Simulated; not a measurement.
# SiO2 (P6_422): G0W0 under other settings

Aim: change settings of a G0W0 run on SiO2 (P6_422) and see what moves.

Program: an electronic-structure code. Level of theory: G0W0 on LDA, plane waves, PAW; PAW set soft_1. Results are calculated unless marked as measured.

### Step 1. The structure

The structure is hexagonal, space group P6_422 (No. 181). The conventional cell has a = 5.061 Å, b = 5.061 Å, c = 5.541 Å, α = 90.00°, β = 90.00°, γ = 120.00°. Nearest to Si lie 4 O at 1.61 Å. O has 2 Si at 1.61 Å nearest. Farther neighbours and most contacts between anions are not listed.

The cell and positions are those that the Materials Project relaxed with its own functionals (PBE, PBE+U or r2SCAN), kept fixed.

### Step 2. The base run: 6×6×2 mesh, 279 empty bands, screening to 100 eV, PAW set soft_1 files

Now the one-shot GW correction: screening in the RPA, then the self-energy of the levels asked for. This step takes PAW set soft_1 files.

input.yaml

```yaml
crystal:
  lattice:
    - [5.0605222284, 0.0, 0.0]
    - [-2.5302611142, 4.3825408062, 0.0]
    - [0.0, 0.0, 5.54135331]
  atoms:
    - { symbol: Si, position: [0.0, 0.5, 0.33333333] }
    - { symbol: Si, position: [0.5, 0.5, 0.66666667] }
    - { symbol: Si, position: [0.5, 0.0, 0.0] }
    - { symbol: O, position: [0.58278926, 0.79139463, 0.83333333] }
    - { symbol: O, position: [0.79139463, 0.58278926, 0.5] }
    - { symbol: O, position: [0.79139463, 0.20860537, 0.16666667] }
    - { symbol: O, position: [0.41721074, 0.20860537, 0.83333333] }
    - { symbol: O, position: [0.20860537, 0.41721074, 0.5] }
    - { symbol: O, position: [0.20860537, 0.79139463, 0.16666667] }
kpoints:
  mp_grid: { grid: [6, 6, 2] }
hamiltonian:
  xc: lda
  pseudopotentials: { kind: paw, paw: { folder: soft_1 }, xc_functional: pbe }
scf:
  occupations: { method: fixed }
gw:
  n_empty_bands: 279
  ecut_chi: 100
  qp_bands: [v3, c3]
  qp_kpoints: band_edges
  screening: { model: contour_deformation }
```

On the command line:

```
> dft run input.yaml --threads 2 --pin off --max-ram 92160MiB --backend cuda --events-out ev --progress --plain --runs-dir out --devices 1 --max-vram 13GiB
```

Numbers of over 12 decimals in the logs are rounded to 6 here.

The program printed:

```text
GPUs: using 1 of 1 available (devices: 1).
Engine: dft, x86_64-unknown-linux-gnu
Pseudopotentials: kind: paw
Pseudopotential: Si, paw, valence charge 4, recommended cutoff 420 eV (normal), soft_1/Si.paw
Pseudopotential: O, paw, valence charge 6, recommended cutoff 420 eV (normal), soft_1/O.paw
Functional definition: SPW92
  exchange = slater_x
  correlation = pw_c
device memory: the entry about to start is reckoned to put 1.3 GiB on a device that reports 55.9 GiB free (of which the cap on the GPU budget leaves the run 13.0 GiB)
GPU FFT provider: cuFFT
GPU libraries: cuBLAS 13.8.2, cuFFT 12.4.0, cuSOLVER 12.3.4
Crystal: 9 atoms, lattice volume = 122.896 Å³
Basis set: ecut = 420 eV, 2449 PW (Γ)
Bands: 33, of which v1, the nominal top of the filled ones, is band 24 counted from 1 (23 counted from 0)
Symmetry: 12 space group operations
Space group: P6422 (ITA 181), of the structure as read, at distance tolerance 5.0e-5 Å
k-points: 14 of 72
Non-local potential: Si, projectors of the file, l = 0: 2, l = 1: 2, l = 2: 1
Non-local potential: O, projectors of the file, l = 0: 2, l = 1: 2, l = 2: 1
PAW form: soft (Blöchl's): semilocal exchange-correlation on the pseudo side does not see the compensation charge
PAW frozen core: Si, regenerated for the run's functional, and the local potential with it (the file was generated under x = pbe(κ = 0.804, μ = 0.219515), c = pbe(β = 0.066725))
PAW frozen core: O, regenerated for the run's functional, and the local potential with it (the file was generated under x = pbe(κ = 0.804, μ = 0.219515), c = pbe(β = 0.066725))
PAW one-centre angular grid: Si, 110 points (default); XC on 64 Gauss nodes
PAW one-centre angular grid: O, 110 points (default); XC on 64 Gauss nodes
Initial density: superposition of atomic densities (chi_scale 0.1, normalization cell, long waves kept (reshape's long-wave potential 0.02 eV rms))
Initial wavefunctions: pseudopotential atomic-orbital guess
GPU buffer pool allocated for 51840 grid points (all kernels)
GPU transforms: local potential and band sums: pruned to the plane-wave sphere, on 36×36×40
Functional: x = slater, c = lda
SCF iter   1: F=—  HF=-5173.072010 eV  |F-HF|=—  |Δ(HF+E_count)|=         —  Δρ=1.23e-1  dr2=1.67e1  ethr=3.10e-3  ⟨swp⟩=5.0  Hψ=2001  notcnv=0  defer=75
preconditioner: auto → Resta (q_TF=auto, 2.333 Å⁻¹)  ε∞=2.7  [insulator: Δε(μ)=7.121 eV  Ē_g=17.919 eV  n_scr=22 (ndim 8)  ℏωp=23.2 eV  f_vac=0.010  ε∞_Penn≈2.7]
SCF iter   2: F=—  HF=-5168.330880 eV  |F-HF|=—  |Δ(HF+E_count)|=    4.74e0  Δρ=4.19e-2  dr2=8.77e-1  ethr=3.10e-3  ⟨swp⟩=3.6  Hψ=1234  notcnv=0  defer=74
SCF iter   3: F=—  HF=-5168.131803 eV  |F-HF|=—  |Δ(HF+E_count)|=   1.99e-1  Δρ=1.97e-2  dr2=2.79e-1  ethr=1.83e-3  ⟨swp⟩=2.0  Hψ=457  notcnv=0  defer=91
[...]
E_vxc        = -689.754632  (∫ρ·V_xc dr)
  E_paw        = -2374.119749  (= ΣΔE_a)
  E_vpaw       = -283.369964  (= ΣTr[D̂ρ^β])
  E_aug_tail   = 0.005137  (compensation charges beyond the density's cutoff)
  E_ewald      = -1758.766989
  E_core_change = 0.834521  (= ΣΔE_core)
  E_smearing   = -0.000000  (= −TS)
  E_closure    = 0.000000  (closes the sum)
  Σ components = -5168.068370   (vs F -5168.068370, Δ=0.00e0)
--- Band table (eV; the first three rows and the last of 14) ---
  k-point 0: bands = [... 20 lower, 0.4949, 1.0192, 1.0192, 1.3022, 6.9493, 10.2068, 10.2068, 10.4545, ... 5 higher]
  k-point 1: bands = [... 20 lower, 0.3263, 1.2047, 1.4920, 1.4920, 8.7697, 8.7697, 9.7114, 11.0493, ... 5 higher]
  k-point 2: bands = [... 20 lower, 0.4348, 1.0653, 1.0965, 1.2193, 7.3333, 10.1478, 10.3092, 10.5379, ... 5 higher]
  k-point 13: bands = [... 20 lower, 0.5805, 0.6112, 0.8209, 0.8209, 9.9860, 10.6405, 10.6405, 10.8504, ... 5 higher]
--- G₀W₀: contour deformation, 5 samples at zero and on the imaginary axis and 1 off it, 72 q-points, 279 empty bands' worth ---
  eigenvalues of the whole cell's RPA ε∞ on this k-mesh (on a slab, of 1 + 4πα/V) = 2.3075, 2.3075, 2.3260; static W/v taken at q = 0 is 0.429913
  bands read: the sum over 303 bands ends inside a degenerate multiplet in 1 slot, whose members it reads at an even weight; the widest, k=0: bands 303 to 304 (counted from 1) at 1/2 each
  gw.qp_kpoints: band_edges: 13 of 14 stored k-points solved, in 1 pass; an edge of the gap read off the rows below is read off those points alone
    valence top: of the k-points left out ik 13 came nearest to being solved in a further pass, in band 23 (counted from 1, as in the quasiparticle table): it holds the edge there only if its correction is more favourable than any solved in that band by at least 0.680 eV; those differ by 0.089 eV
    conduction bottom: of the k-points left out ik 13 came nearest to being solved in a further pass, in band 25 (counted from 1, as in the quasiparticle table): it holds the edge there only if its correction is more favourable than any solved in that band by at least 3.037 eV; those differ by 0.714 eV
    ik  band        ε_KS         Σx   Σc(E_QP)       V_xc       Z   E_QP_lin       E_QP  E_QP is
     0    22      1.0192   -25.9228     4.1981   -20.1869  0.8062    -0.5391    -0.5185  root
     0    23      1.0192   -25.9228     4.1981   -20.1869  0.8062    -0.5391    -0.5185  root
     0    24      1.3022   -26.6512     4.2468   -20.9312  0.8059    -0.1893    -0.1710  root
     0    25      6.9493    -6.7492    -3.2880   -11.4974  0.8706     8.4207     8.4095  root
     0    26     10.2068    -6.9438    -3.6891   -12.5611  0.8558    12.1597    12.1349  root
     0    27     10.2068    -6.9438    -3.6891   -12.5611  0.8558    12.1597    12.1349  root
     1    22      1.2047   -26.7196     4.2997   -20.9085  0.8048    -0.3262    -0.3066  root
     1    23      1.4920   -26.8349     4.2671   -21.1034  0.8058     0.0098     0.0277  root
[...]
12    24      1.4339   -26.8086     4.2720   -21.0670  0.8058    -0.0538    -0.0357  root
    12    25      9.7330    -7.2554    -3.4845   -12.5310  0.8570    11.5453    11.5241  root
    12    26      9.7330    -7.2554    -3.4845   -12.5310  0.8570    11.5453    11.5241  root
    12    27     10.3133    -8.0979    -3.5468   -13.5678  0.8513    12.2619    12.2364  root
[key lines of the parts left out:]
SCF converged after 7 iterations
Free energy (F): -5168.068370 eV
Fermi energy:    1.494444 eV
```

Wall time 16 s (1 × NVIDIA H100 80GB HBM3 (shared by 6 runs) with 2 threads of AMD EPYC 7R13 (Zen 3), shared host); peak memory 1.4 GiB; 20 s of CPU time.

This step gave:

```
bands summed                                 : 303
RPA ε∞ on this mesh (eigenvalues)            : 2.308, 2.308, 2.326
plane waves in the screening matrix          : 279
q-points in the mesh                         : 72
G0W0 gap on the mesh                         : 8.373 eV
k of the valence top                         : 0, -0.5, 0
k of the conduction bottom                   : 0, 0, 0
starting gap on the mesh                     : 5.455 eV
Z at the valence top                         : 0.8058
Z at the conduction bottom                   : 0.8706
least direct G0W0 gap on the computed points : 8.581 eV
```

The gap on the mesh goes from 5.45 eV to 8.37 eV, a correction of +2.92 eV. Between the two edge states, bare exchange in place of the xc potential would open the gap by 10.48 eV, and correlation takes back 7.56 eV.

### Step 3. Variant: wider window of levels

input.yaml, as its differences from that of step 2:

```diff
@@ -25,4 +25,4 @@
   ecut_chi: 100
-  qp_bands: [v3, c3]
-  qp_kpoints: band_edges
+  qp_bands: [v8, c6]
+  qp_kpoints: [[0, 0, 0]]
   screening: { model: contour_deformation }
```

The program printed:

```text
GPUs: using 1 of 1 available (devices: 1).
[...]
GPU FFT provider: cuFFT
GPU libraries: cuBLAS 13.8.2, cuFFT 12.4.0, cuSOLVER 12.3.4
Crystal: 9 atoms, lattice volume = 122.896 Å³
Basis set: ecut = 420 eV, 2449 PW (Γ)
Bands: 33, of which v1, the nominal top of the filled ones, is band 24 counted from 1 (23 counted from 0)
Symmetry: 12 space group operations
[...]
k-points: 14 of 72
[...]
GPU buffer pool allocated for 51840 grid points (all kernels)
[...]
SCF iter   1: F=—  HF=-5173.072010 eV  |F-HF|=—  |Δ(HF+E_count)|=         —  Δρ=1.23e-1  dr2=1.67e1  ethr=3.10e-3  ⟨swp⟩=5.0  Hψ=2001  notcnv=0  defer=75
[...]
SCF iter   7: F=-5168.068370 eV  HF=-5168.068370 eV  |F-HF|=4.06e-8  |Δ(HF+E_count)|=   1.99e-6  Δρ=7.69e-6  dr2=5.81e-8  ethr=2.08e-10  ⟨swp⟩=13.1  Hψ=2981  notcnv=0
SCF 1 converged in 7 iterations: F = -5168.068370 eV  dr2 = 5.81e-8
[...]
NSCF: frozen V_eff on 14 k-points
[...]
G₀W₀ screening: q 1/14
[... further progress lines ...]
SCF converged after 7 iterations
Free energy (F): -5168.068370 eV
[...]
Internal energy: -5168.068370 eV  (E = F + TS)
E sigma→0 (E₀):  -5168.068370 eV
Fermi energy:    1.494444 eV
[...]
--- Band table (eV; the first three rows and the last of 14) ---
  k-point 0: bands = [... 20 lower, 0.4949, 1.0192, 1.0192, 1.3022, 6.9493, 10.2068, 10.2068, 10.4545, ... 5 higher]
  k-point 1: bands = [... 20 lower, 0.3263, 1.2047, 1.4920, 1.4920, 8.7697, 8.7697, 9.7114, 11.0493, ... 5 higher]
  k-point 2: bands = [... 20 lower, 0.4348, 1.0653, 1.0965, 1.2193, 7.3333, 10.1478, 10.3092, 10.5379, ... 5 higher]
  k-point 13: bands = [... 20 lower, 0.5805, 0.6112, 0.8209, 0.8209, 9.9860, 10.6405, 10.6405, 10.8504, ... 5 higher]
[...]
0    17     -0.2491   -26.0036     4.3194   -20.0746  0.8033    -1.8828    -1.8586  root
     0    18     -0.2431   -25.9246     4.2849   -20.0430  0.8038    -1.8633    -1.8397  root
     0    19     -0.2431   -25.9246     4.2849   -20.0430  0.8038    -1.8633    -1.8397  root
     0    20      0.4949   -25.9815     4.3667   -19.9891  0.8024    -1.1555    -1.1308  root
     0    21      0.4949   -25.9815     4.3667   -19.9891  0.8024    -1.1555    -1.1308  root
     0    22      1.0192   -25.9228     4.1981   -20.1869  0.8062    -0.5391    -0.5185  root
     0    23      1.0192   -25.9228     4.1981   -20.1869  0.8062    -0.5391    -0.5185  root
     0    24      1.3022   -26.6512     4.2468   -20.9312  0.8059    -0.1893    -0.1710  root
     0    25      6.9493    -6.7492    -3.2880   -11.4974  0.8706     8.4207     8.4095  root
     0    26     10.2068    -6.9438    -3.6891   -12.5611  0.8558    12.1597    12.1349  root
     0    27     10.2068    -6.9438    -3.6891   -12.5611  0.8558    12.1597    12.1349  root
     0    28     10.4545    -6.5691    -3.8645   -12.3724  0.8567    12.4188    12.3934  root
     0    29     10.4545    -6.5691    -3.8645   -12.3724  0.8567    12.4188    12.3934  root
     0    30     11.3486    -8.5167    -4.1724   -14.9464  0.8579    13.6408    13.6059  root
```

Run time: 27 s. Hardware: 1 × NVIDIA H100 80GB HBM3 (shared by 6 runs) with 2 threads; peak memory 1.3 GiB.

Absolute levels on the run's own zero. QP, by row:

```csv
k index,band,KS (eV),Sigma_x (eV),Sigma_c (eV),Vxc (eV),Z,QP linearised (eV),QP (eV),source,doubts
0,17,-0.2491,-26,4.319,-20.07,0.8033,-1.883,-1.859,root,
0,18,-0.2431,-25.92,4.285,-20.04,0.8038,-1.863,-1.84,root,
0,19,-0.2431,-25.92,4.285,-20.04,0.8038,-1.863,-1.84,root,
0,20,0.4949,-25.98,4.367,-19.99,0.8024,-1.155,-1.131,root,
0,21,0.4949,-25.98,4.367,-19.99,0.8024,-1.155,-1.131,root,
0,22,1.019,-25.92,4.198,-20.19,0.8062,-0.5391,-0.5185,root,
0,23,1.019,-25.92,4.198,-20.19,0.8062,-0.5391,-0.5185,root,
0,24,1.302,-26.65,4.247,-20.93,0.8059,-0.1893,-0.171,root,
0,25,6.949,-6.749,-3.288,-11.5,0.8706,8.421,8.409,root,
0,26,10.21,-6.944,-3.689,-12.56,0.8558,12.16,12.13,root,
0,27,10.21,-6.944,-3.689,-12.56,0.8558,12.16,12.13,root,
0,28,10.45,-6.569,-3.865,-12.37,0.8567,12.42,12.39,root,
0,29,10.45,-6.569,-3.865,-12.37,0.8567,12.42,12.39,root,
0,30,11.35,-8.517,-4.172,-14.95,0.8579,13.64,13.61,root,
```

Against the base:

```csv
setting,base,variant
levels asked,v3 to c3,v8 to c6
points asked,band edges,"[[0, 0, 0]]"
```

### Step 4. Variant: guard bands

input.yaml, as its differences from that of step 3:

```diff
@@ -23,6 +23,7 @@
 gw:
-  n_empty_bands: 279
-  ecut_chi: 100
-  qp_bands: [v8, c6]
-  qp_kpoints: [[0, 0, 0]]
+  n_empty_bands: 199
+  ecut_chi: 80
+  qp_bands: [v3, c3]
+  qp_kpoints: band_edges
   screening: { model: contour_deformation }
+  n_guard_bands: 12
```

The program printed:

```text
GPUs: using 1 of 1 available (devices: 1).
[...]
GPU FFT provider: cuFFT
GPU libraries: cuBLAS 13.8.2, cuFFT 12.4.0, cuSOLVER 12.3.4
Crystal: 9 atoms, lattice volume = 122.896 Å³
Basis set: ecut = 420 eV, 2449 PW (Γ)
Bands: 33, of which v1, the nominal top of the filled ones, is band 24 counted from 1 (23 counted from 0)
Symmetry: 12 space group operations
[...]
k-points: 14 of 72
[...]
GPU buffer pool allocated for 51840 grid points (all kernels)
[...]
SCF iter   1: F=—  HF=-5173.072010 eV  |F-HF|=—  |Δ(HF+E_count)|=         —  Δρ=1.23e-1  dr2=1.67e1  ethr=3.10e-3  ⟨swp⟩=5.0  Hψ=2001  notcnv=0  defer=75
[...]
SCF iter   7: F=-5168.068370 eV  HF=-5168.068370 eV  |F-HF|=4.06e-8  |Δ(HF+E_count)|=   1.99e-6  Δρ=7.69e-6  dr2=5.81e-8  ethr=2.08e-10  ⟨swp⟩=13.1  Hψ=2981  notcnv=0
SCF 1 converged in 7 iterations: F = -5168.068370 eV  dr2 = 5.81e-8
[...]
G₀W₀ screening: q 1/14
[... further progress lines ...]
SCF converged after 7 iterations
Free energy (F): -5168.068370 eV
[...]
Internal energy: -5168.068370 eV  (E = F + TS)
E sigma→0 (E₀):  -5168.068370 eV
Fermi energy:    1.494444 eV
[...]
--- Band table (eV; the first three rows and the last of 14) ---
  k-point 0: bands = [... 20 lower, 0.4949, 1.0192, 1.0192, 1.3022, 6.9493, 10.2068, 10.2068, 10.4545, ... 5 higher]
  k-point 1: bands = [... 20 lower, 0.3263, 1.2047, 1.4920, 1.4920, 8.7697, 8.7697, 9.7114, 11.0493, ... 5 higher]
  k-point 2: bands = [... 20 lower, 0.4348, 1.0653, 1.0965, 1.2193, 7.3333, 10.1478, 10.3092, 10.5379, ... 5 higher]
  k-point 13: bands = [... 20 lower, 0.5805, 0.6112, 0.8209, 0.8209, 9.9860, 10.6405, 10.6405, 10.8504, ... 5 higher]
[...]
0    22      1.0192   -25.9228     4.2995   -20.1869  0.8083    -0.4352    -0.4172  root
     0    23      1.0192   -25.9228     4.2995   -20.1869  0.8083    -0.4352    -0.4172  root
     0    24      1.3022   -26.6512     4.3537   -20.9312  0.8082    -0.0798    -0.0641  root
     0    25      6.9493    -6.7492    -3.2744   -11.4974  0.8718     8.4347     8.4231  root
     0    26     10.2068    -6.9438    -3.6157   -12.5611  0.8570    12.2354    12.2084  root
     0    27     10.2068    -6.9438    -3.6157   -12.5611  0.8570    12.2354    12.2084  root
     1    22      1.2047   -26.7196     4.4022   -20.9085  0.8069    -0.2212    -0.2041  root
     1    23      1.4920   -26.8349     4.3739   -21.1034  0.8081     0.1191     0.1345  root
[...]
12    24      1.4339   -26.8086     4.3791   -21.0670  0.8081     0.0559     0.0715  root
    12    25      9.7330    -7.2554    -3.4287   -12.5310  0.8582    11.6027    11.5799  root
    12    26      9.7330    -7.2554    -3.4287   -12.5310  0.8582    11.6027    11.5799  root
    12    27     10.3133    -8.0979    -3.4824   -13.5678  0.8526    12.3285    12.3008  root
```

The job ended after 27 s (1 × NVIDIA H100 80GB HBM3 (shared by 6 runs) with 2 threads; peak memory 1.3 GiB).

The G0W0 gap on the mesh is 8.280 eV.

Against the base:

```csv
setting,base,variant
empty bands,279,199
screening cutoff (eV),100,80
n guard bands,-,12
```

```csv
quantity,variant,base
starting gap on the mesh,5.455,5.455
G0W0 gap on the mesh,8.280,8.373
least direct G0W0 gap on the computed points,8.487,8.581
Z at the valence top,0.808,0.806
Z at the conduction bottom,0.872,0.871
```

### Step 5. Outcome

* base: 8.37 eV, 16 s
* wider window of levels: direct gap at the listed points 8.58 eV, 27 s
* guard bands: 8.28 eV, 27 s

What this shows: Wider window of levels: only the listed points were computed; the least direct gap there is 8.58 eV, with levels asked and points asked changed against the base. Guard bands: the gap moves by −0.09 eV. The variant differs from the base in empty bands, screening cutoff and n guard bands together, so the change can't be laid to one of them. All runs here use a coarse mesh and modest cutoffs; they test settings and are not final values. The 6×6×2 mesh is coarse for this cell (its supercell is 11 Å along the shortest edge). The RPA ε∞ on it, from the LDA start, is 2.31 and 2.33; such meshes misread the long-range screening, most where the gap is narrow.

[Paths, hosts, dates, memory and timing lines, banners, echoed tables and standing remarks are left out of the program output.]

[Logs are printed without paths, hosts, clocks, repeated set-up lines and the standing remarks that a program may print on its own settings, such as how far it seeks lower states.]

[Runs of the session that timed out or met a known fault of the program may be left out.]

[Cells called generated may have been cut or substituted from an entry of the Crystallography Open Database or the Materials Project.]

[Hosts, paths, dates, database ids (printed as entryN), source tags and the programs' standing remarks are cut or masked in the printed files.]
